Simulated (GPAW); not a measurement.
# A GW run on AlH3 (R-3c) in GPAW, with inputs changed

Aim: change inputs of a GW run on AlH3 (R-3c) and see what moves.

Main program and level: GPAW 26.7.0; LDA and many-body steps on it, plane waves.

Most raw output is cut from this account.

### Step 1. Set-up

It takes space group R-3c (No. 167, trigonal). The conventional cell has a = 4.449 Å, b = 4.449 Å, c = 11.804 Å, α = 90.00°, β = 90.00°, γ = 120.00°. Al has 6 H at 1.72 Å nearest. H has 2 Al at 1.72 Å nearest. Farther neighbours are not listed.

As a file:

```cif
data_structure
_symmetry_space_group_name_H-M 'P 1'
_symmetry_Int_Tables_number 1
_cell_length_a 4.6989
_cell_length_b 4.6989
_cell_length_c 4.6989
_cell_angle_alpha 56.516
_cell_angle_beta 56.516
_cell_angle_gamma 56.516
_cell_volume 67.45
loop_
_atom_site_label
_atom_site_type_symbol
_atom_site_fract_x
_atom_site_fract_y
_atom_site_fract_z
_atom_site_occupancy
Al1 Al 0.00000 0.00000 0.00000 1
Al2 Al 0.50000 0.50000 0.50000 1
H3 H 0.87800 0.62200 0.25000 1
H4 H 0.25000 0.87800 0.62200 1
H5 H 0.62200 0.25000 0.87800 1
H6 H 0.12200 0.37800 0.75000 1
H7 H 0.75000 0.12200 0.37800 1
H8 H 0.37800 0.75000 0.12200 1
```

The cell and positions come from the Crystallography Open Database and are kept as given unless a step says otherwise.

### Step 2. Base

This step: GPAW 26.7.0; G0W0 on LDA, plane waves, PAW.

G0W0 replaces the xc potential by the self-energy, built once from these orbitals. Only a window of levels is corrected, while the sums run over the empty bands that the input names.

File run.py:

```python
import json
import numpy as np
from gpaw.mpi import world
from gpaw.response.g0w0 import G0W0

gw = G0W0('full.gpw',
    filename='gw',
    kpts=[0, 4],
    bands=(4, 8),
    ecut=65,
    nbands=80,
    integrate_gamma='WS',
    ppa=True)
gw.calculate()
res = {mode: {k: v for k, v in r.items() if k != 'sigma_eskwn'}
       for mode, r in gw.all_results.items()}

if world.rank == 0:
    with open('result.json', 'w') as f:
        json.dump(res, f, default=lambda x: x.tolist())
```

Command:

```console
> mpirun -n 4 gpaw python run.py
```

The job ended after 40 s (4 MPI ranks of Intel Xeon Platinum 8488C (Sapphire Rapids), shared host; peak memory 1.1 GiB; 2.7 min of CPU time).

This step gave:

- G0W0 gap on the points computed: 4.037 eV
- least direct G0W0 gap on the computed points: 4.117 eV
- Z at the valence top: 0.7912
- Z at the conduction bottom: 0.8088
- starting gap on the mesh: 1.959 eV
- k of the valence top: 0.25, 0.25, 0
- k of the conduction bottom: 0, 0, 0

The gap on the mesh goes from 1.96 eV to 4.04 eV, a correction of +2.08 eV.

### Step 3. Low response cutoff

Edit run.py of step 2 so:

```diff
@@ -9,3 +9,3 @@
     bands=(4, 8),
-    ecut=65,
+    ecut=10,
     nbands=80,
```

Command:

```console
> mpirun -n 4 gpaw python run.py
```

It took 38 s on 4 MPI ranks; peak memory 1 GiB; 2.5 min of CPU time.

This step gave:

- G0W0 gap on the points computed: 4.251 eV
- least direct G0W0 gap on the computed points: 4.332 eV
- Z at the valence top: 0.8259
- Z at the conduction bottom: 0.8371
- starting gap on the mesh: 1.959 eV
- k of the valence top: 0.25, 0.25, 0
- k of the conduction bottom: 0, 0, 0

### Step 4. Treatment of q = 0

Edit run.py of step 3 so:

```diff
@@ -9,5 +9,5 @@
     bands=(4, 8),
-    ecut=10,
+    ecut=65,
     nbands=80,
-    integrate_gamma='WS',
+    integrate_gamma='reciprocal',
     ppa=True)
```

Command:

```console
> mpirun -n 4 gpaw python run.py
```

It took 43 s on 4 MPI ranks; peak memory 1.1 GiB; 2.9 min of CPU time.

This step gave:

```
G0W0 gap on the points computed              : 4.154 eV
least direct G0W0 gap on the computed points : 4.232 eV
starting gap on the mesh                     : 1.959 eV
k of the valence top                         : 0.25, 0.25, 0
k of the conduction bottom                   : 0, 0, 0
```

Against G0W0 in GPAW (4×4×4 mesh, 80 bands, screening to 65 eV, Godby-Needs plasmon pole), the gap moves by +0.116 eV.

### Step 5. Fit frequency of the plasmon pole

Edit run.py of step 4 so:

```diff
@@ -11,4 +11,5 @@
     nbands=80,
-    integrate_gamma='reciprocal',
-    ppa=True)
+    integrate_gamma='WS',
+    ppa=True,
+    E0=5.0)
 gw.calculate()
```

Command:

```console
> mpirun -n 4 gpaw python run.py
```

It took 44 s on 4 MPI ranks; peak memory 1.1 GiB.

Numbers from this step:

| Quantity | Value |
| --- | --- |
| G0W0 gap on the points computed | 4.010 eV |
| least direct G0W0 gap on the computed points | 4.089 eV |
| starting gap on the mesh | 1.959 eV |
| k of the valence top | 0.25, 0.25, 0 |
| k of the conduction bottom | 0, 0, 0 |

Against G0W0 in GPAW (4×4×4 mesh, 80 bands, screening to 65 eV, Godby-Needs plasmon pole), the gap moves by −0.027 eV.

### Step 6. Response cutoff of 2 eV

Edit run.py of step 5 so:

```diff
@@ -9,7 +9,6 @@
     bands=(4, 8),
-    ecut=65,
-    nbands=80,
+    ecut=2,
+    nbands=26,
     integrate_gamma='WS',
-    ppa=True,
-    E0=5.0)
+    ppa=True)
 gw.calculate()
```

Command:

```console
> mpirun -n 4 gpaw python run.py
```

The job ended after 17 s (4 MPI ranks; peak memory 0.89 GiB).

The run stopped with an error after 17 s.

The program's words: ValueError: zero-size array to reduction operation maximum which has no identity

The fault put into this input: response cutoff of 2 eV.

### Step 7. Point off the mesh

Edit run.py of step 6 so:

```diff
@@ -7,6 +7,6 @@
     filename='gw',
-    kpts=[0, 4],
+    kpts=[[0.137, 0.291, 0]],
     bands=(4, 8),
-    ecut=2,
-    nbands=26,
+    ecut=65,
+    nbands=80,
     integrate_gamma='WS',
```

Command:

```console
> mpirun -n 4 gpaw python run.py
```

It took 12 s on 4 MPI ranks; peak memory 0.6 GiB.

The run stopped with an error after 12 s.

The program's words: ValueError: Could not find k-point: [0.137, 0.291, 0]

The fault put into this input: point off the mesh.

### Step 8. The runs together

Times are wall times on 4 MPI ranks of Intel Xeon Platinum 8488C (Sapphire Rapids), shared host, good to a factor of about two.

```csv
run,mesh,bands,screening cutoff (eV),DFT gap (eV),gap on the mesh (eV),direct (eV),time
base,4×4×4,80,65,1.959,4.037,4.117,40 s
low response cutoff,4×4×4,80,10,1.959,4.251,4.332,38 s
treatment of q = 0,4×4×4,80,65,1.959,4.154,4.232,43 s
fit frequency of the plasmon pole,4×4×4,80,65,1.959,4.010,4.089,44 s
```

### Step 9. What came out

```json
{
  "base": "4.037 eV",
  "low response cutoff": "4.251 eV",
  "treatment of q = 0": "4.154 eV",
  "fit frequency of the plasmon pole": "4.010 eV",
  "known limits": "not at the basis limit"
}
```

In words: Low response cutoff: +0.214 eV against base (keys changed: ecut_chi). Treatment of q = 0: +0.116 eV against base (keys changed: integrate_gamma). Fit frequency of the plasmon pole: −0.027 eV against base (keys changed: E0). Bands and cutoff are finite, so the gap is not at the basis limit. The miss can reach some tenths of an eV and take either sign; the mesh is an error of its own. These stock PAW sets were not made for GW. In the G0W0 runs levels were corrected at 2 k points alone, so a gap called «on the mesh» is the least over those, and an edge elsewhere would be missed.

[Paths, hosts, dates, memory and timing lines, banners, echoed tables and standing remarks are left out of the program output.]

[Logs are printed without paths, hosts, clocks, repeated set-up lines and the standing remarks that a program may print on its own settings, such as how far it seeks lower states.]

[Runs of the session that timed out or met a known fault of the program may be left out.]

[Hosts, paths, dates, database ids (printed as entryN), source tags and the programs' standing remarks are cut or masked in the printed files.]
